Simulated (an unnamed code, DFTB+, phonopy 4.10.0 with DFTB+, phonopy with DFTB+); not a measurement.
# CdS (Fm-3m): a ladder of cost for phonons

What does a cheap method lose on the vibrations of CdS (Fm-3m)?

Calculated with the unnamed code; DFT LDA, scalar-relativistic, plane waves, PAW (first level).

Most raw output is cut from this account.

## 1. The structure

The structure is cubic, space group Fm-3m (No. 225). Conventional cell: a = 5.506 Å, b = 5.506 Å, c = 5.506 Å, α = 90.00°, β = 90.00°, γ = 90.00°. Nearest to Cd lie 6 S at 2.75 Å. Nearest to S lie 6 Cd at 2.75 Å. Farther neighbours and most contacts between anions are not listed.

## 2. A first look

A cheap run with smearing and empty bands tells whether the crystal has a gap, which sets the smearing width and the k meshes later on.

The input, input.yaml:

```yaml
crystal:
  lattice:
    - [-2.753244, 0.0, 2.753244]
    - [0.0, 2.753244, 2.753244]
    - [-2.753244, 2.753244, 0.0]
  atoms:
    - { symbol: Cd, position: [0.0, 0.0, 0.0] }
    - { symbol: S, position: [0.5, 0.5, 0.5] }
kpoints:
  mp_grid: { grid: [6, 6, 6] }
hamiltonian:
  xc: lda
scf:
  occupations: { method: gaussian, width: 0.1 }
output:
  forces: true
  stress: true
  eigenvalues: true
```

Run with:

```
$ dft run input.yaml --threads 2 --pin off --max-ram 5120MiB --backend cpu --events-out ev --progress --plain --runs-dir out
```

Elapsed: 0.47 s, on 2 threads of Intel Xeon Platinum 8375C at 2.90GHz (Ice Lake), shared host; peak memory 0.33 GiB.

Numbers from this step:

```
pressure          : -6.843 GPa
volume per atom   : 20.87 Å³
gap on the k-mesh : 0 eV
```

No gap opens on this mesh, so smearing is kept; the start stands at -6.8 GPa.

## 3. Relaxation

Harmonic phonons need atoms free of forces, and the cell at zero pressure is wanted, so the reference level first brings cell and atoms to rest.

input.yaml, the sections that differ from step 2:

```yaml
kpoints:
  mp_grid: { grid: [12, 12, 12] }
output:
  forces: true
  stress: true
  eigenvalues: true
  write_density: true
  write_potential: true
  elf: true
  volumetric_format: npy
relax:
  adjacent_minimum: "off"
  f_tol: 0.005
  max_steps: 80
  cell: { stress_tol: 0.05 }
# crystal, hamiltonian, scf: as in step 2
```

It took 7.1 s on 2 threads; peak memory 0.42 GiB.

The steps of the relaxation:

```
step  energy less that of the first step (eV)  largest force component (eV/Å)  pressure (GPa)  volume (Å³)
   1                                   0.0000                          0.0000           -6.87        41.74
   2                                  -0.0501                          0.0000            5.99        35.96
   3                                  -0.0857                          0.0000           -0.91        38.44
   4                                  -0.0869                          0.0000           -0.09        38.09
   5                                  -0.0869                          0.0000            0.00        38.06
  6*                                  -0.0863                          0.0000            0.00        38.06
```

Relaxation steps marked * repeat the geometry before them on a plane-wave basis chosen anew for their cell, so energy and pressure can jump there.

The run keeps the 48 symmetry operations that it works with, so distortions that break them were not tested.

```
conventional cell, symmetrised  before  after  change
                         a (Å)   5.506  5.339  -3.0 %
                         b (Å)   5.506  5.339  -3.0 %
                         c (Å)   5.506  5.339  -3.0 %
              volume (Å³/atom)   20.87  19.03  -8.8 %
```

The relaxed structure:

```cif
data_structure
_symmetry_space_group_name_H-M 'P 1'
_symmetry_Int_Tables_number 1
_cell_length_a 3.7756
_cell_length_b 3.7756
_cell_length_c 3.7756
_cell_angle_alpha 60.000
_cell_angle_beta 60.000
_cell_angle_gamma 60.000
_cell_volume 38.06
loop_
_atom_site_label
_atom_site_type_symbol
_atom_site_fract_x
_atom_site_fract_y
_atom_site_fract_z
_atom_site_occupancy
Cd1 Cd 0.00000 0.00000 0.00000 1
S2 S 0.50000 0.50000 0.50000 1
```

Worked out from the results:

| Quantity | Value |
| --- | --- |
| pressure | -4.22e-4 GPa |
| volume per atom | 19.03 Å³ |

## 4. Relaxation

The search is taken up again from its last cell.

Edit input.yaml of step 3 so:

```diff
@@ -2,5 +2,5 @@
   lattice:
-    - [-2.753244, 0.0, 2.753244]
-    - [0.0, 2.753244, 2.753244]
-    - [-2.753244, 2.753244, 0.0]
+    - [-2.6697420225, 0.0, 2.6697420225]
+    - [0.0, 2.6697420225, 2.6697420225]
+    - [-2.6697420225, 2.6697420225, 0.0]
   atoms:
```

Wall time 2.4 s (2 threads); peak memory 0.41 GiB; 4.5 s of CPU time.

Little changed from the start: no atom moved by 0.005 Å and no cell edge by 0.1 %.

Worked out from the results:

```
pressure : -4.27e-4 GPa
```

## 5. Tight relaxation

Linear response wants forces and stress near zero, so the relaxation is tightened. Mesh or smearing change with it, which can move the cell a little.

input.yaml, the sections that differ from step 4:

```yaml
scf:
  occupations: { method: methfessel_paxton, width: 0.15 }
output:
  forces: true
  stress: true
  eigenvalues: true
relax:
  adjacent_minimum: "off"
  f_tol: 0.001
  max_steps: 60
  cell: { stress_tol: 0.01 }
# crystal, kpoints, hamiltonian: as in step 4
```

Wall time 2.5 s (2 threads); peak memory 0.41 GiB; 4.6 s of CPU time.

Little changed from the start: no atom moved by 0.005 Å and no cell edge by 0.1 %.

Worked out from the results:

```
pressure : -0.004556 GPa
```

The pressure is down to 0.005 GPa, small enough for phonons.

## 6. Reference phonons by linear response

Linear response needs no supercell and no finite shift, so it serves as the reference.

input.yaml, the sections that differ from step 5:

```yaml
output:
  eigenvalues: true
phonons:
  method: dfpt
  qmesh: [3, 3, 3]
  temperatures: { t_max: 1000, t_step: 50 }
  qpath:
    path:
      - [[0.0, 0.0, 0.0], [0.0, 0.5, 0.5], [0.0, 0.625, 0.375]]
      - [[-0.375, 0.375, 0.0], [0.0, 0.0, 0.0], [0.0, 0.5, 0.0], [-0.25, 0.5, 0.25], [0.0, 0.5, 0.5]]
    npoints: 12
# crystal, kpoints, hamiltonian, scf: as in step 5
# relax: removed
```

The job ended after 2.5 min (2 threads; peak memory 1.6 GiB).

Numbers from this step:

* sum-rule residual before enforcement: 1.61e-4 eV/Å²
* lowest frequency on the path: 0 cm⁻¹
* share of modes beyond 3i cm⁻¹ on the dense interpolated mesh: 0
* mean frequency: 141.7 cm⁻¹
* Debye temperature (second moment): 295 K
* logarithmic mean frequency: 123.9 cm⁻¹
* highest optical zone-centre mode (no LO-TO term): 152.0 cm⁻¹
* lowest optical zone-centre mode: 152.0 cm⁻¹
* lowest mode on the q mesh (acoustic ones at the zone centre apart): 53.61 cm⁻¹
* zero-point energy per atom: 26.35 meV
* heat capacity at 300 K: 23.80 J/(mol atoms K)
* vibrational entropy at 300 K: 38.50 J/(mol atoms K)

Frequencies (cm⁻¹) at each irreducible wavevector; negative means imaginary. Frequencies by wavevector:

```
   q (fractions)  star  mode 1  mode 2  mode 3  mode 4  mode 5  mode 6
           0 0 0     1       0       0       0     152     152     152
      0 0 0.3333     8   71.61   71.61   108.2   108.2   137.6   275.4
 0 0.3333 0.3333     6   53.61   53.61   113.2   198.6   198.6   250.3
0 0.3333 -0.3333    12    78.9   80.93   119.2   138.9   243.3   251.9
```

No LO-TO term; unit eigenvectors of the mass-weighted matrix. The modes at Γ (shares of kinetic energy by element, %):

```
mode  frequency (cm⁻¹)  symmetry  Cd %  S %
   1               0.0       T1u    78   22
   2               0.0       T1u    78   22
   3               0.0       T1u    78   22
   4             152.0       T1u    22   78
   5             152.0       T1u    22   78
   6             152.0       T1u    22   78
```

Displacements in mode 4 (152.0 cm⁻¹), the largest set to 1:
```
Cd1 -0.13 -0.29  0.23
S2   0.45  1.00 -0.82
```

The lowest mode on the 3×3×3 mesh, acoustic ones at Γ apart, lies at 54 cm⁻¹.

## 7. Forces on displaced supercells, DFTB+ GFN1-xTB

Moving one atom of a 3×3×3 supercell by 0.01 Å and reading all forces gives a row of force constants; symmetry keeps the number of cells small. Extended tight binding keeps a minimal basis and fitted matrix elements, to save cost against DFT; its parameters were fitted to molecules.

This step: GFN1-xTB tight binding, periodic (DFTB+ 25.1).

The input, forces.py:

```python
import os
import numpy as np
from ase.io import read, write
from ase.units import Rydberg
from ase.calculators.dftb import Dftb
from glob import glob

def calculator(label):
    return Dftb(label=label, directory=label, kpts={'size': (4, 4, 4), 'gamma': True}, Hamiltonian_='xTB', Hamiltonian_Method='GFN1-xTB', Hamiltonian_SCCTolerance=1e-8, Hamiltonian_MaxSCCIterations=200, Hamiltonian_Filling='Fermi { Temperature [K] = 1160 }', Hamiltonian_Mixer='Broyden { MixingParameter = 0.1 }')

forces = []
for name in sorted(glob('POSCAR-*')):
    atoms = read(name, format='vasp')
    atoms.calc = calculator(name.replace('POSCAR', 'disp'))
    forces.append(atoms.get_forces())
    print(name, 'energy', round(atoms.get_potential_energy(), 6), 'eV  largest force', round(float(abs(forces[-1]).max()), 5), 'eV/A', flush=True)
np.save('forces.npy', np.array(forces))
```

The input, POSCAR:

```
Cd S 
 1.0000000000000000
    -2.6697420224999999    0.0000000000000000    2.6697420224999999
     0.0000000000000000    2.6697420224999999    2.6697420224999999
    -2.6697420224999999    2.6697420224999999    0.0000000000000000
 Cd  S  
   1   1
Direct
 -0.0000000000000000  0.0000000000000000 -0.0000000000000000
  0.5000000000000000  0.5000000000000000  0.5000000000000000
```

The input, displace.py:

```python
import phonopy
from phonopy.interface.calculator import read_crystal_structure, write_supercells_with_displacements
cell, info = read_crystal_structure('POSCAR', interface_mode='vasp')
ph = phonopy.Phonopy(cell, supercell_matrix=[3, 3, 3], primitive_matrix='P')
ph.generate_displacements(distance=0.01)
write_supercells_with_displacements('vasp', ph.supercell, ph.supercells_with_displacements)
ph.save('phonopy_disp.yaml')
print(len(ph.supercells_with_displacements), 'displaced supercells of', len(ph.supercell), 'atoms')
```

Run with:

```
$ python displace.py
$ OMP_NUM_THREADS=2 python forces.py
```

The largest force components lie between 0.022 and 0.027 eV/Å.

## 8. Force constants by phonopy, DFTB+ GFN1-xTB

Forces over shifts give the constants, symmetry fills in the rest, and the drift of the forces is removed so that the acoustic modes vanish at Γ. Only wavevectors that fit the supercell are exact.

The input, phonons.py:

```python
import numpy as np
import phonopy

ph = phonopy.load('phonopy_disp.yaml', produce_fc=False, is_nac=False)
f = np.load('forces.npy')
ph.forces = f - f.mean(axis=1, keepdims=True)
ph.produce_force_constants()
ph.symmetrize_force_constants()
ph.run_mesh([3, 3, 3], is_gamma_center=True)
m = ph.get_mesh_dict()
for q, w, x in zip(m['qpoints'], m['weights'], m['frequencies']):
    print('q', np.round(q, 4), 'weight', w, 'THz', np.round(x, 3))
ph.run_mesh([15, 15, 15], is_gamma_center=True)
ph.run_thermal_properties(temperatures=[100, 300], cutoff_frequency=0.05)
for t, F, S, C in zip(*ph.thermal_properties.thermal_properties):
    print(f'T {t:.0f} K  F {F:.3f} kJ/mol  S {S:.3f} J/K/mol  Cv {C:.3f} J/K/mol')
```

Run with:

```
$ python phonons.py
```

Numbers from this step:

```yaml
mean_frequency: 126.7 cm⁻¹
debye_temperature_second_moment: 263 K
logarithmic_mean_frequency: 110.7 cm⁻¹
highest_optical_zone_centre_mode_no_lo_to_term: 119.2 cm⁻¹
lowest_optical_zone_centre_mode: 119.2 cm⁻¹
lowest_mode_on_the_q_mesh_acoustic_ones_at_the_zone_centre_apart: 49.01 cm⁻¹
zero_point_energy_per_atom: 23.56 meV
heat_capacity_at_300_k: 24.02 J/(mol atoms K)
vibrational_entropy_at_300_k: 41.20 J/(mol atoms K)
```

No LO-TO term; unit eigenvectors of the mass-weighted matrix. Modes at Γ, with each element's share of the kinetic energy:

```
mode  frequency (cm⁻¹)  symmetry  Cd %  S %
   1               0.0       T1u    78   22
   2               0.0       T1u    78   22
   3               0.0       T1u    78   22
   4             119.2       T1u    22   78
   5             119.2       T1u    22   78
   6             119.2       T1u    22   78
```

Frequencies (cm⁻¹) at each irreducible wavevector; negative means imaginary. Frequencies by wavevector:

```
   q (fractions)  star  mode 1  mode 2  mode 3  mode 4  mode 5  mode 6
           0 0 0     1       0       0       0   119.2   119.2   119.2
      0.3333 0 0     8    68.8    68.8     108   108.5   108.5     252
 0.3333 0.3333 0     6   49.01   49.01   99.31   167.7   167.7   238.8
-0.3333 0.3333 0    12   69.75   74.83   101.6   135.4   205.8   223.5
```

Phonopy, no LO-TO term. The phonon branches at the labelled points (cm⁻¹):

```
    point  branch 1  branch 2  branch 3  branch 4  branch 5  branch 6
        Γ         0         0         0       119       119       119
  halfway        39        39        98       154       154       213
        X        54        54        82       182       182       257
  halfway        59        64        81       173       190       248
        U        69        76        86       152       210       225
jump to K        69        76        86       152       210       225
  halfway        33        74       100       110       156       227
        Γ         0         0         0       119       119       119
  halfway        58        58        81       117       117       223
        L        78        78        93        93       137       271
  halfway        72        76       112       128       163       249
        W        68        68        93       178       206       206
  halfway        57        75        79       180       186       240
        X        54        54        82       182       182       257
```

The phonon density of states has structure finer than the step of the table below, so its rows give means over 10 cm⁻¹, whole bins alone (the curve runs from -10 to 289 cm⁻¹). Peaks (cm⁻¹: height): Cd 76.5: 0.0975, 99.1: 0.0382; S 117.9: 0.0215, 127.3: 0.0240, 140.5: 0.0274, 151.8: 0.0254, 166.8: 0.0252, 238.3: 0.0343.

Phonopy on the run's constants, 19x19x19 mesh, Gaussian sigma 2.1 cm-1. Phonon density of states against wavenumber; means over each step; values in 1/cm⁻¹/cell:

```
wavenumber (cm⁻¹)       Cd        S
                0   1.1e-4   3.1e-5
               10   8.0e-4   2.2e-4
               20  0.00287   7.2e-4
               30  0.00565  0.00124
               40  0.00983  0.00176
               50   0.0227  0.00276
               60   0.0415  0.00348
               70   0.0647  0.00319
               80   0.0505  0.00120
               90   0.0193  0.00130
              100   0.0323  0.00922
              110   0.0185   0.0170
              120  0.00924   0.0191
              130  0.00636   0.0198
              140  0.00490   0.0222
              150  0.00257   0.0210
              160  0.00198   0.0202
              170  0.00164   0.0215
              180  0.00122   0.0187
              190   7.2e-4   0.0130
              200   4.8e-4  0.00928
              210   2.7e-4  0.00497
              220   3.3e-4  0.00832
              230   4.4e-4   0.0182
              240   5.2e-4   0.0319
              250   3.1e-4   0.0184
              260   1.4e-4  0.00850
              270   2.0e-5  0.00263
              280        0   1.4e-5
```

Harmonic thermodynamic functions per atom, summed by phonopy over a mesh off the zone centre; melting is ignored. Thermodynamic functions:

```
T (K)  F_vib (meV/atom)  S (J/mol-atom/K)  C_V (J/mol-atom/K)
    0             23.56                 0                   0
   50             22.44             6.547               11.05
  100             16.26             16.98               18.71
  200             -9.56             31.65               22.98
  300            -47.61              41.2               24.02
  400            -94.08             48.17               24.42
  500            -146.9             53.64                24.6
  600            -204.9             58.14               24.71
  700            -267.2             61.95               24.77
  800            -333.2             65.26               24.81
  900            -402.4             68.19               24.84
 1000            -474.4             70.81               24.86
```

The highest mode goes from 299 cm⁻¹ in the first level to 271 cm⁻¹ in the same cell, which was relaxed with LDA and not with GFN1-xTB.

## 9. Side by side: unnamed-code LDA and DFTB+ GFN1-xTB

Modes are matched by rank at each shared wavevector, so modes of unlike symmetry can be paired where their order differs.

Numbers from this step:

```yaml
root_mean_square_difference: 21.35 cm⁻¹
largest_difference: 37.47 cm⁻¹
root_mean_square_difference_on_the_path: 20.6 cm⁻¹
largest_difference_on_the_path: 37.7 cm⁻¹
```

The 12 of 21 modes that differ most. Frequencies side by side:

```
q (reciprocal lattice)  mode  unnamed LDA (cm⁻¹)  DFTB+ GFN1-xTB (cm⁻¹)
                 0 0 0     4                152                  119.2
                 0 0 0     5                152                  119.2
                 0 0 0     6                152                  119.2
            0 0 0.3333     5              137.6                  108.5
            0 0 0.3333     6              275.4                    252
       0 0.3333 0.3333     3              113.2                  99.31
       0 0.3333 0.3333     4              198.6                  167.7
       0 0.3333 0.3333     5              198.6                  167.7
       0 0.3333 0.3333     6              250.3                  238.8
      0 0.3333 -0.3333     3              119.2                  101.6
      0 0.3333 -0.3333     5              243.3                  205.8
      0 0.3333 -0.3333     6              251.9                  223.5
```

Lines: unnamed-code LDA. The phonon branches at the labelled points (cm⁻¹):

```
  point  branch 1  branch 2  branch 3  branch 4  branch 5  branch 6
      Γ         0         0         0       152       152       152
halfway        46        46       116       183       183       214
      X        56        56        88       215       215       288
halfway        63        70        87       202       223       281
      U        76        83       100       167       241       260
      K        76        83       100       167       241       260
halfway        50        81        93       124       187       243
      Γ         0         0         0       152       152       152
halfway        62        62       108       126       126       245
      L        67        67        93        93       166       299
halfway        77        87       129       130       186       281
      W        76        76       108       188       244       244
halfway        63        84        86       202       221       274
      X        56        56        88       215       215       288
```

The same for DFTB+ GFN1-xTB:

```
point  branch 1  branch 2  branch 3  branch 4  branch 5  branch 6
    Γ         0         0         0       119       119       119
    X        54        54        82       182       182       257
    U        69        76        86       152       210       225
    K        69        76        86       152       210       225
    Γ         0         0         0       119       119       119
    L        78        78        93        93       137       271
    W        68        68        93       178       206       206
    X        54        54        82       182       182       257
```

Differences on the mesh leave out the acoustic modes at Γ and count each listed wavevector once.

The largest difference on the solved modes is 37.5 cm⁻¹, 13 % of the first level's highest frequency, between 243 and 206 cm⁻¹ as paired by rank.

(Continued in part 2 of 3.)

[Host names and launcher messages were left out of these logs when they were recorded.]

[Logs are printed without paths, hosts, clocks, repeated set-up lines and the standing remarks that a program may print on its own settings, such as how far it seeks lower states.]

[Hosts, paths, dates, database ids (printed as entryN), source tags and the programs' standing remarks are cut or masked in the printed files.]
